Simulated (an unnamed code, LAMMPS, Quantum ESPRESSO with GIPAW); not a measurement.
# NMR parameters of a model of borophosphate glass, P8B4Na6O29, part 3 of 3

LAMMPS, the unnamed code and Quantum ESPRESSO with GIPAW; PBE.

So far. Step 3 (Electric field gradients): The largest coupling is 9.8 MHz, on O42 (bridging P-O-P).

**5. GIPAW: job nmr**

Level of this step: DFT, PBE, plane-wave PAW (pslibrary 1.0.0 recipes), scalar-relativistic, GIPAW shieldings (Quantum ESPRESSO with GIPAW).

Linear response to a magnetic field of long wavelength gives the induced current, and from it the shielding tensor of every atom at once.

Contents of nmr.in:

```
&inputgipaw
  job = 'nmr'
  prefix = 'x'
  tmp_dir = './tmp/'
  restart_mode = 'from_scratch'
  verbosity = 'low'
  q_gipaw = 0.01
  spline_ps = .true.
  conv_threshold = 1.0d-12
  use_nmr_macroscopic_shape = .false.
  pawproj(1) = .true.
  pawproj(2) = .true.
  pawproj(3) = .true.
  pawproj(4) = .true.
/
```

Command:

```bash
mpirun -np 4 gipaw.x -in nmr.in > nmr.out
```

Output:

```text
[banner, memory and clock lines left out]
[a note of our patched build left out]

     Parallelizing q-star over 1 images

     IMPORTANT: XC functional enforced from input :
     Exchange-correlation= PBE
                           (   1   4   3   4   0   0   0)
     Any further DFT definition will be discarded
     Please, verify this is what you really want

     Check: negative core charge=   -0.000001
[...]
alpha_pv=     98.9777 eV

     spline_ps is .false., expect some extrapolation errors

     q-space interpolation up to    84.00 Rydberg

     GIPAW job: nmr
     NMR macroscopic correction: no
[...]
Computing the magnetic susceptibility     isolve=0    ethr=  0.1000E-11
     Starting from scratch
     k-point #    1 of     1      pool #  1

     End of magnetic susceptibility calculation

     f-sum rule (1st term):
          -251.8292          0.0718          0.0529
             0.0663       -251.8469          0.0752
             0.0518          0.0745       -251.8105

     f-sum rule (2nd term):
            -7.6868          0.0039         -0.0070
             0.0046         -7.6827          0.0027
            -0.0063          0.0018         -7.6955

     f-sum rule (should be  -259.4821):
          -259.5160          0.0758          0.0459
             0.0709       -259.5296          0.0779
             0.0454          0.0763       -259.5059

[... susceptibilities left out ...]
     Contributions to the NMR chemical shifts: -------------------------------

     Macroscopic shape contribution in ppm:                    0.00
             0.0000          0.0000          0.0000
             0.0000          0.0000          0.0000
             0.0000          0.0000          0.0000

     Core contribution in ppm:

     Atom  1  P   pos: (  0.307336  0.610583  0.582615)  core sigma:         908.79
     Atom  2  P   pos: (  0.471820  0.373095  0.788036)  core sigma:         908.79
     Atom  3  P   pos: (  0.975009  0.649777  0.992815)  core sigma:         908.79
     Atom  4  P   pos: (  0.578836  0.111705  0.224279)  core sigma:         908.79
     Atom  5  P   pos: (  0.089830  0.062739  0.281943)  core sigma:         908.79
     Atom  6  P   pos: (  0.332192  0.913032  0.041520)  core sigma:         908.79
     Atom  7  P   pos: (  0.932160  0.613463  0.536455)  core sigma:         908.79
     Atom  8  P   pos: (  0.907854  0.156741  0.832617)  core sigma:         908.79
     Atom  9  B   pos: (  0.853782 -0.010562  0.076505)  core sigma:         165.26
     Atom 10  B   pos: (  0.978331  0.933783  0.588194)  core sigma:         165.26
     Atom 11  B   pos: (  0.187303  0.833430  0.780645)  core sigma:         165.26
     Atom 12  B   pos: (  0.782245  0.461239  0.794263)  core sigma:         165.26
     Atom 13  Na  pos: (  0.595103  0.967336  0.602848)  core sigma:         377.27
     Atom 14  Na  pos: (  0.179617  0.315788  0.026956)  core sigma:         377.27
     Atom 15  Na  pos: (  0.599794  0.543694  0.085986)  core sigma:         377.27
     Atom 16  Na  pos: (  0.219603  0.635187  0.235850)  core sigma:         377.27
     Atom 17  Na  pos: (  0.236569  0.185236  0.599360)  core sigma:         377.27
     Atom 18  Na  pos: (  0.640385  0.404560  0.446266)  core sigma:         377.27
     Atom 19  O   pos: (  0.875975  0.075768  0.662468)  core sigma:         271.07
     Atom 20  O   pos: (  0.814458  0.576858  0.923205)  core sigma:         271.07
     Atom 21  O   pos: (  0.436329  0.078722  0.084770)  core sigma:         271.07
     Atom 22  O   pos: ( -0.026320  0.098974  0.142617)  core sigma:         271.07
     Atom 23  O   pos: (  0.317175  0.451101  0.681801)  core sigma:         271.07
[...]
Atom 47  O   pos: (  0.414487  0.757689  0.059868)  core sigma:         271.07

     Bare contribution in ppm:

     Atom  1  P   pos: (  0.307336  0.610583  0.582615)  bare sigma:         -38.82
[...]
Atom 23  O   pos: (  0.317175  0.451101  0.681801)  Total sigma:         108.44
[...]
O      23    anisotropy:    107.92    eta:    0.1691
[...]
Atom 24  O   pos: (  0.906890  0.814359  0.059526)  Total sigma:         162.23
[...]
O      24    anisotropy:     76.37    eta:    0.0547
[...]
Atom 25  O   pos: (  0.615256  0.487189  0.734454)  Total sigma:         134.85
[...]
O      25    anisotropy:     85.29    eta:    0.2790
[...]
Atom 26  O   pos: (  0.483848  0.211290  0.712860)  Total sigma:         144.52
[...]
O      26    anisotropy:     80.85    eta:    0.2803
[...]
Atom 27  O   pos: (  0.074558  0.219076  0.837218)  Total sigma:         150.59
[...]
O      27    anisotropy:     60.18    eta:    0.3811
[...]
Atom 28  O   pos: (  0.863752  0.571095  0.379323)  Total sigma:         136.99
[...]
O      28    anisotropy:     78.16    eta:    0.5604
[...]
Atom 29  O   pos: (  0.330416  0.750434  0.700082)  Total sigma:         135.18
[...]
O      29    anisotropy:     86.35    eta:    0.2561
[...]
Atom 30  O   pos: (  0.008176 -0.029823  0.417368)  Total sigma:         155.07
[...]
O      30    anisotropy:     99.59    eta:    0.3351
[...]
Atom 31  O   pos: (  0.894689  0.482787  0.662448)  Total sigma:         156.56
[...]
O      31    anisotropy:     89.25    eta:    0.0583
[...]
Atom 32  O   pos: (  0.516305  0.060470  0.383524)  Total sigma:         154.30
[...]
O      32    anisotropy:     94.02    eta:    0.0456
[...]
Atom 33  O   pos: (  0.255405  0.926018  0.917990)  Total sigma:         157.51
[...]
O      33    anisotropy:     78.60    eta:    0.3439
[...]
Atom 34  O   pos: (  0.204250  0.917400  0.187927)  Total sigma:         115.72
[...]
O      34    anisotropy:    114.05    eta:    0.3157
[...]
Atom 35  O   pos: (  0.076144  0.710645  0.833947)  Total sigma:         161.60
[...]
O      35    anisotropy:     67.98    eta:    0.3799
[...]
Atom 36  O   pos: (  0.051531  0.557249  0.044846)  Total sigma:         161.38
[...]
O      36    anisotropy:     76.00    eta:    0.2060
[...]
Atom 37  O   pos: (  0.785778  0.296434  0.850432)  Total sigma:         144.40
[...]
O      37    anisotropy:     92.00    eta:    0.2021
[...]
Atom 38  O   pos: (  0.429899  0.393972  0.959281)  Total sigma:         150.70
[...]
O      38    anisotropy:     85.50    eta:    0.5805
[...]
Atom 39  O   pos: (  0.621403  0.284747  0.204469)  Total sigma:         167.37
[...]
O      39    anisotropy:     99.45    eta:    0.3223
[...]
Atom 40  O   pos: (  0.845203  0.024704  0.947552)  Total sigma:         160.38
[...]
O      40    anisotropy:     82.30    eta:    0.2006
[...]
Atom 41  O   pos: (  0.177612  0.210844  0.326225)  Total sigma:         162.89
[...]
O      41    anisotropy:     74.46    eta:    0.3327
[...]
Atom 42  O   pos: (  0.128268  0.611785  0.508563)  Total sigma:         139.79
[...]
O      42    anisotropy:    133.86    eta:    0.1678
[...]
Atom 43  O   pos: (  0.416405  0.608203  0.442086)  Total sigma:         158.27
[...]
O      43    anisotropy:     86.41    eta:    0.2158
[...]
Atom 44  O   pos: (  0.707716 -0.010594  0.167164)  Total sigma:         149.33
[...]
O      44    anisotropy:     93.79    eta:    0.2777
[...]
Atom 45  O   pos: (  0.884036  0.782116  0.598754)  Total sigma:         151.35
[...]
O      45    anisotropy:    101.92    eta:    0.0290
[...]
Atom 46  O   pos: (  0.123730  0.933836  0.659841)  Total sigma:         187.43
[...]
O      46    anisotropy:    -43.30    eta:    0.3355
[...]
Atom 47  O   pos: (  0.414487  0.757689  0.059868)  Total sigma:         160.79
[...]
O      47    anisotropy:     73.51    eta:    0.5679
[...]
```

This build of gipaw.x prints that it isn't audited and that its numbers are no references by themselves.

The f-sum rule, a check on cutoff and mesh, is missed by at most 0.048 electrons on its diagonal, or 0.001 an atom. Its off-diagonal terms don't vanish on a single k-point.

**6. Sites, surroundings and shifts**

A spectrum shows classes of sites and no single atoms, so each atom is labelled by its neighbours.

Reference lines, from the same functional and files: 31P: δ = (280.8 − σ) / 1.327, zero at 85 % H3PO4, fitted to 6 measured sites in AlPO4, BPO4, CaHPO4·2H2O, GaPO4, Li3PO4 and NH4H2PO4, with a scatter of 0.93 ppm (standard error over the points kept); 11B: δ = (94.1 − σ) / 0.982, zero at BF3·OEt2, fitted to 4 measured sites in BN, Ca(BH4)2, CaB2Si2O8 and Na2Al2B2O7, with a scatter of 0.19 ppm (standard error over the points kept); 23Na: δ = (558.5 − σ) / 1.367, zero at aqueous Na+, fitted to 5 measured sites in Na2S, Na2Si2O5, NaCl, NaF and NaOH, with a scatter of 2.9 ppm (standard error over the points kept); 17O: δ = (263.5 − σ) / 1.182, zero at liquid water, fitted to 7 measured sites in Al2O3, Li2SO4·H2O, MgO, Na2Si2O5 and SiO2, with a scatter of 5.0 ppm (standard error over the points kept). Those crystals were relaxed in atoms and cell by the unnamed code on the PAW set used for this model (soft_1). The σ that goes into the lines is σ_iso plus the shape term of a spherical sample, 7.3 ppm here. NaBH4 (an ordered model of a disordered phase, 8 ppm off the line) was left out of the boron fit. Of the shifts, all of 23Na (fitted from 7.17 to 49.8 ppm) and some of 17O (fitted from -8 to 109 ppm) lie beyond the fitted range, where the error can exceed the scatter.

The shieldings hold no macroscopic shape term. Neighbours count within bond cut-offs, each next neighbour once, also across a shared edge; Qn counts bridges to any network cation, and angles are those at anions between two network cations; modifiers count anions within a fixed reach (Li 2.6, Na and Ca 3.0, Sr 3.2, Ba 3.4, K 3.45 Å to O), and bonds to H stay out of an anion's mean; (×n) marks like atoms. Qn is a tetrahedron with n bridging anions; a number in brackets is a coordination number. C_Q is for 11B, 23Na and 17O.

| atom | surroundings | further | mean bond (Å) | bridge angle (°) | σ_iso (ppm) | span (ppm) | δ_iso (ppm) | C_Q (MHz) | η_Q |
| --- | --- | --- | --- | --- | --- | --- | --- | --- | --- |
| P1 | Q3 | next 1 B, 2 P | 1.563 | 135 | 301.0 | 234.1 | -20.7 | - | - |
| P2 | Q2 | next 1 B, 1 P | 1.577 | 126 | 286.4 | 301.6 | -9.8 | - | - |
| P3 | Q3 | next 3 B | 1.551 | 140 | 312.9 | 171.0 | -29.7 | - | - |
| P4 | Q2 | next 1 B, 1 P | 1.569 | 133 | 295.2 | 251.0 | -16.4 | - | - |
| P5 | Q3 | next 2 B, 1 P | 1.558 | 138 | 309.3 | 214.7 | -27.0 | - | - |
| P6 | Q3 | next 1 B, 2 P | 1.564 | 133 | 308.4 | 213.8 | -26.4 | - | - |
| P7 | Q3 | next 2 B, 1 P | 1.565 | 139 | 305.8 | 253.1 | -24.4 | - | - |
| P8 | Q3 | next 3 B | 1.557 | 131 | 298.4 | 163.6 | -18.8 | - | - |
| B9 | B[4] | next 4 P | 1.472 | 138 | 92.3 | 11.1 | -5.6 | -0.41 | 0.41 |
| B10 | B[4] | next 1 B, 3 P | 1.488 | 132 | 88.2 | 12.5 | -1.4 | -0.73 | 0.87 |
| B11 | B[4] | next 1 B, 3 P | 1.485 | 134 | 90.2 | 18.7 | -3.5 | -0.87 | 0.33 |
| B12 | B[4] | next 4 P | 1.480 | 131 | 89.8 | 5.9 | -3.1 | 0.27 | 0.96 |
| Na13 | Na[5] | - | 2.590 | - | 566.8 | 16.7 | -11.4 | 1.81 | 0.92 |
| Na14 | Na[6] | - | 2.532 | - | 549.2 | 4.9 | 1.5 | -0.99 | 0.96 |
| Na15 | Na[4] | - | 2.381 | - | 562.1 | 9.8 | -8.0 | 2.25 | 0.78 |
| Na16 | Na[5] | - | 2.383 | - | 549.0 | 42.7 | 1.5 | -4.17 | 0.92 |
| Na17 | Na[5] | - | 2.374 | - | 544.3 | 29.0 | 5.0 | 2.33 | 0.51 |
| Na18 | Na[5] | - | 2.528 | - | 555.7 | 31.0 | -3.3 | -3.32 | 0.79 |
| O19 | bridging B-O-P | near 1 Na | 1.556 | 119 | 140.9 | - | 97.6 | -7.35 | 0.57 |
| O20 | bridging B-O-P | near 1 Na | 1.537 | 133 | 159.7 | - | 81.7 | -8.09 | 0.47 |
| O21 | bridging P-O-P | near 1 Na | 1.639 | 127 | 114.4 | - | 120.0 | -8.16 | 0.49 |
| O22 | bridging B-O-P | near 1 Na | 1.527 | 130 | 150.4 | - | 89.5 | -7.55 | 0.46 |
| O23 | bridging P-O-P | near 1 Na | 1.645 | 130 | 108.4 | - | 125.0 | -8.40 | 0.60 |
| O24 | bridging B-O-P | - | 1.517 | 146 | 162.2 | - | 79.5 | -8.70 | 0.13 |
| O25 | bridging B-O-P | near 1 Na | 1.556 | 121 | 134.9 | - | 102.7 | -7.59 | 0.60 |
| O26 | non-bridging P-O | near 2 Na | 1.503 | - | 144.5 | - | 94.5 | -5.57 | 0.07 |
| O27 | non-bridging P-O | near 2 Na | 1.491 | - | 150.6 | - | 89.4 | -5.40 | 0.37 |
| O28 | non-bridging P-O | near 1 Na | 1.484 | - | 137.0 | - | 100.9 | -5.16 | 0.40 |
| O29 | bridging B-O-P | near 1 Na | 1.547 | 122 | 135.2 | - | 102.4 | -7.26 | 0.74 |
| O30 | bridging B-O-P | - | 1.532 | 149 | 155.1 | - | 85.6 | -8.70 | 0.13 |
| O31 | bridging B-O-P | near 1 Na | 1.513 | 137 | 156.6 | - | 84.3 | -8.26 | 0.41 |
| O32 | non-bridging P-O | near 1 Na | 1.501 | - | 154.3 | - | 86.2 | -5.42 | 0.26 |
| O33 | bridging B-O-P | - | 1.530 | 138 | 157.5 | - | 83.5 | -8.56 | 0.18 |
| O34 | bridging P-O-P | near 1 Na | 1.639 | 134 | 115.7 | - | 118.9 | -8.66 | 0.49 |
| O35 | bridging B-O-P | - | 1.513 | 143 | 161.6 | - | 80.0 | -8.82 | 0.32 |
| O36 | non-bridging P-O | near 2 Na | 1.497 | - | 161.4 | - | 80.2 | -5.69 | 0.20 |
| O37 | bridging B-O-P | - | 1.515 | 134 | 144.4 | - | 94.6 | -8.23 | 0.32 |
| O38 | non-bridging P-O | near 2 Na | 1.493 | - | 150.7 | - | 89.3 | -5.45 | 0.27 |
| O39 | non-bridging P-O | near 2 Na | 1.507 | - | 167.4 | - | 75.2 | -5.66 | 0.15 |
| O40 | bridging B-O-P | - | 1.513 | 140 | 160.4 | - | 81.1 | -8.36 | 0.28 |
| O41 | non-bridging P-O | near 2 Na | 1.494 | - | 162.9 | - | 78.9 | -5.14 | 0.22 |
| O42 | bridging P-O-P | near 1 Na | 1.641 | 153 | 139.8 | - | 98.5 | -9.84 | 0.16 |
| O43 | non-bridging P-O | near 2 Na | 1.496 | - | 158.3 | - | 82.9 | -5.37 | 0.17 |
| O44 | bridging B-O-P | - | 1.507 | 138 | 149.3 | - | 90.4 | -8.34 | 0.27 |
| O45 | bridging B-O-P | near 1 Na | 1.534 | 128 | 151.4 | - | 88.7 | -7.96 | 0.69 |
| O46 | bridging B-O-B | near 1 Na | 1.420 | 134 | 187.4 | - | 58.2 | -7.62 | 0.43 |
| O47 | non-bridging P-O | near 2 Na | 1.486 | - | 160.8 | - | 80.7 | -5.39 | 0.20 |

Gathered by surroundings (P_Q = |C_Q| (1 + η²/3)^½):

| nucleus | surroundings | atoms | scale | mean (ppm) | range (ppm) | mean P_Q (MHz) |
| --- | --- | --- | --- | --- | --- | --- |
| 31P | Q2 | 2 | δ_iso | -13.1 | -16.4 to -9.8 | - |
| 31P | Q3 | 6 | δ_iso | -24.5 | -29.7 to -18.8 | - |
| 11B | B[4] | 4 | δ_iso | -3.4 | -5.6 to -1.4 | 0.61 |
| 23Na | Na[6] | 1 | δ_iso | 1.5 | - | 1.13 |
| 23Na | Na[5] | 4 | δ_iso | -2.1 | -11.4 to 5.0 | 3.21 |
| 23Na | Na[4] | 1 | δ_iso | -8.0 | - | 2.47 |
| 17O | bridging P-O-P | 4 | δ_iso | 115.6 | 98.5 to 125.0 | 9.06 |
| 17O | bridging B-O-P | 14 | δ_iso | 88.7 | 79.5 to 102.7 | 8.37 |
| 17O | non-bridging P-O | 10 | δ_iso | 85.8 | 75.2 to 100.9 | 5.48 |
| 17O | bridging B-O-B | 1 | δ_iso | 58.2 | - | 7.86 |

Simulated spectrum: 31P MAS at 30 kHz, 23.5 T (405.4 MHz), lines broadened by 4 ppm; rigid lattice, with dipolar and J couplings left out.

δ (ppm), intensity and a bar:
```
      167       0.00 
      156       0.00 
      145       0.00 
      135       0.00 
      124       0.01 
      113       0.00 
      103       0.00 
       92       0.00 
       81       0.00 
       71       0.00 
       64       0.10 ###
       60       0.04 #
       49       0.14 ####
       48       0.16 #####
       39       0.00 
       28       0.00 
       17       0.00 
        7       0.00 
       -4       0.01 
       -9       0.30 #########
      -15       0.30 #########
      -19       0.76 #######################
      -26       0.92 ############################
      -26       1.00 ##############################
      -36       0.02 #
      -47       0.00 
      -58       0.00 
      -68       0.00 
      -79       0.00 
      -90       0.06 ##
     -100       0.11 ###
     -111       0.00 
     -122       0.00 
     -132       0.00 
     -143       0.00 
     -154       0.00 
     -164       0.02 #
     -175       0.03 #
     -186       0.00 
     -197       0.00 
     -206       0.00
```

Well-separated maxima, weaker and overlapping ones left out (ppm: height): 64: 0.10, 48: 0.16, -9: 0.30, -19: 0.76, -26: 1.00, -100: 0.11. Spinning sidebands lie 74 ppm apart.

Simulated spectrum: 11B fast MAS, 11.7 T (159.9 MHz), central transition to second order, lines broadened by 1.8 ppm; rigid lattice, with dipolar and J couplings and satellite transitions left out.

(δ (ppm), intensity): (6.0, 0.00), (5.4, 0.00), (4.9, 0.00), (4.3, 0.01), (3.7, 0.01), (3.2, 0.01), (2.6, 0.01), (2.1, 0.01), (1.5, 0.02), (1.0, 0.02), (0.4, 0.03), (-0.1, 0.07), (-0.7, 0.17), (-1.2, 0.36), (-1.8, 0.62), (-2.4, 0.84), (-2.9, 0.97), (-3.2, 1.00), (-3.5, 0.98), (-4.0, 0.88), (-4.6, 0.77), (-5.1, 0.73), (-5.7, 0.71), (-6.2, 0.52), (-6.8, 0.26), (-7.3, 0.10), (-7.9, 0.04), (-8.5, 0.03), (-9.0, 0.02), (-9.6, 0.01), (-10.1, 0.01), (-10.7, 0.01), (-11.2, 0.01), (-11.8, 0.01), (-12.3, 0.00), (-12.9, 0.00), (-13.4, 0.00)

Well-separated maxima, weaker and overlapping ones left out (ppm: height): -3.2: 1.00.

Simulated spectrum: 23Na fast MAS, 7.05 T (79.4 MHz), central transition to second order, lines broadened by 7.5 ppm; rigid lattice, with dipolar and J couplings and satellite transitions left out.

δ (ppm), intensity and a bar:
```
     41.1       0.00 
     33.2       0.00 
     25.4       0.01 
     17.5       0.01 
      9.7       0.03 #
      1.8       0.46 ##############
     -4.1       1.00 ##############################
     -6.0       0.93 ############################
    -13.9       0.66 ####################
    -21.8       0.77 #######################
    -29.0       0.96 #############################
    -29.6       0.96 #############################
    -37.5       0.64 ###################
    -45.3       0.39 ############
    -53.2       0.30 #########
    -61.0       0.24 #######
    -68.9       0.19 ######
    -76.7       0.13 ####
    -84.6       0.14 ####
    -92.4       0.16 #####
   -100.3       0.14 ####
   -108.1       0.10 ###
   -116.0       0.05 ##
   -123.8       0.04 #
   -131.7       0.03 #
   -139.5       0.03 #
   -147.4       0.02 #
   -155.2       0.02 #
   -163.1       0.02 #
   -171.0       0.02 #
   -178.8       0.02 #
   -186.7       0.02 
   -194.5       0.01 
   -202.4       0.00 
   -210.2       0.00 
   -218.1       0.00 
   -225.9       0.00 
   -233.1       0.00
```

Well-separated maxima, weaker and overlapping ones left out (ppm: height): -4.1: 1.00, -29.0: 0.96.

**7. Beside measured glasses**

The compositions differ from the model's, so these are comparisons of like units and no test of the model as a whole.

| nucleus | unit | quantity | model, mean | atoms | measured | in | source |
| --- | --- | --- | --- | --- | --- | --- | --- |
| 11B | B[4] | δ_iso | -3.4 ppm | 4 | -3 ppm | xB2O3-(100-x)NaPO3 | “Solid State NMR: A Powerful Tool for the Characterization of Borophosphate Glasses” (2020; pmc:7024174), quoting earlier work |

**8. Results**

| Quantity | Value |
| --- | --- |
| non-bridging anions per network cation | 0.83 |
| share of four-coordinate boron | 4 of 4 |
| 31P in Q2 | 2 atoms, mean δ_iso -13.1 ppm |
| 31P in Q3 | 6 atoms, mean δ_iso -24.5 ppm |
| 11B, B with 4 neighbours | 4 atoms, mean δ_iso -3.4 ppm, mean P_Q 0.61 MHz |
| 23Na, Na with 6 neighbours | 1 atom, mean δ_iso 1.5 ppm, mean P_Q 1.13 MHz |
| 23Na, Na with 5 neighbours | 4 atoms, mean δ_iso -2.1 ppm, mean P_Q 3.21 MHz |
| 23Na, Na with 4 neighbours | 1 atom, mean δ_iso -8.0 ppm, mean P_Q 2.47 MHz |
| 17O, bridging P-O-P | 4 atoms, mean δ_iso 115.6 ppm, mean P_Q 9.06 MHz |
| 17O, bridging B-O-P | 14 atoms, mean δ_iso 88.7 ppm, mean P_Q 8.37 MHz |
| 17O, non-bridging P-O | 10 atoms, mean δ_iso 85.8 ppm, mean P_Q 5.48 MHz |
| 17O, bridging B-O-B | 1 atom, mean δ_iso 58.2 ppm, mean P_Q 7.86 MHz |

**Reading.** The 47 atoms fall into 10 classes of surroundings; 31P covers δ_iso -29.7 to -9.8 ppm over Q2 and Q3. The mean 31P shift falls with the number of bridging anions, by 11 ppm per bridge from Q2 to Q3, the order on which Qn assignments rest, though the sites also differ in their next neighbours, which move the shift too. The 23Na classes overlap, and bond length explains only part of their spread (correlation with the shift -0.48 over 6 atoms). Non-bridging oxygens have smaller couplings than bridging ones (mean P_Q 5.5 against 8.5 MHz), as their bonds to the modifiers are more ionic. Over the 14 sites of class bridging B-O-P, δ_iso falls with the mean bridging angle, by 0.70 ppm for each degree (correlation -0.81). The cell shrank by 3.8 % in volume. The model's mean 11B shift in B[4] lies 0.4 ppm from the measured value. The shares of structural units belong to this one small cell, cooled at 10 K/ps, and are not those of a real glass; strain and the lack of motion tend to raise C_Q of tetrahedral and modifier sites. In tests on four oxide crystals this set-up gave field gradients 4 to 9 % above those of a second PAW code at oxygen, and 6 % below at Al in corundum. The response used a single k-point, (¼, ¼, ¼). In tests on three oxide cells of about 25 atoms that left errors of 1 to 3.5 ppm on Si and Al, under 1 ppm on B, Li and H and 5 to 12 ppm on O (r.m.s., against a shifted 2×2×2 mesh); other nuclei were not tested. Spans missed by up to 10 ppm on Si and Al and by tens of ppm on O, so none are given for anions.

[Banner, clock, file and message-heading lines were taken out of the pw.x and gipaw.x logs.]

[Logs are printed without paths, hosts, clocks, repeated set-up lines and the standing remarks that a program may print on its own settings, such as how far it seeks lower states.]

[Hosts, paths, dates, database ids (printed as entryN), source tags and the programs' standing remarks are cut or masked in the printed files.]

[Where a shifted k mesh is named, it is that of the shielding runs; field gradients and relaxations by the unnamed code can have run on the unshifted mesh.]

[This study's Quantum ESPRESSO runs used a patched development version (8.0dev).]
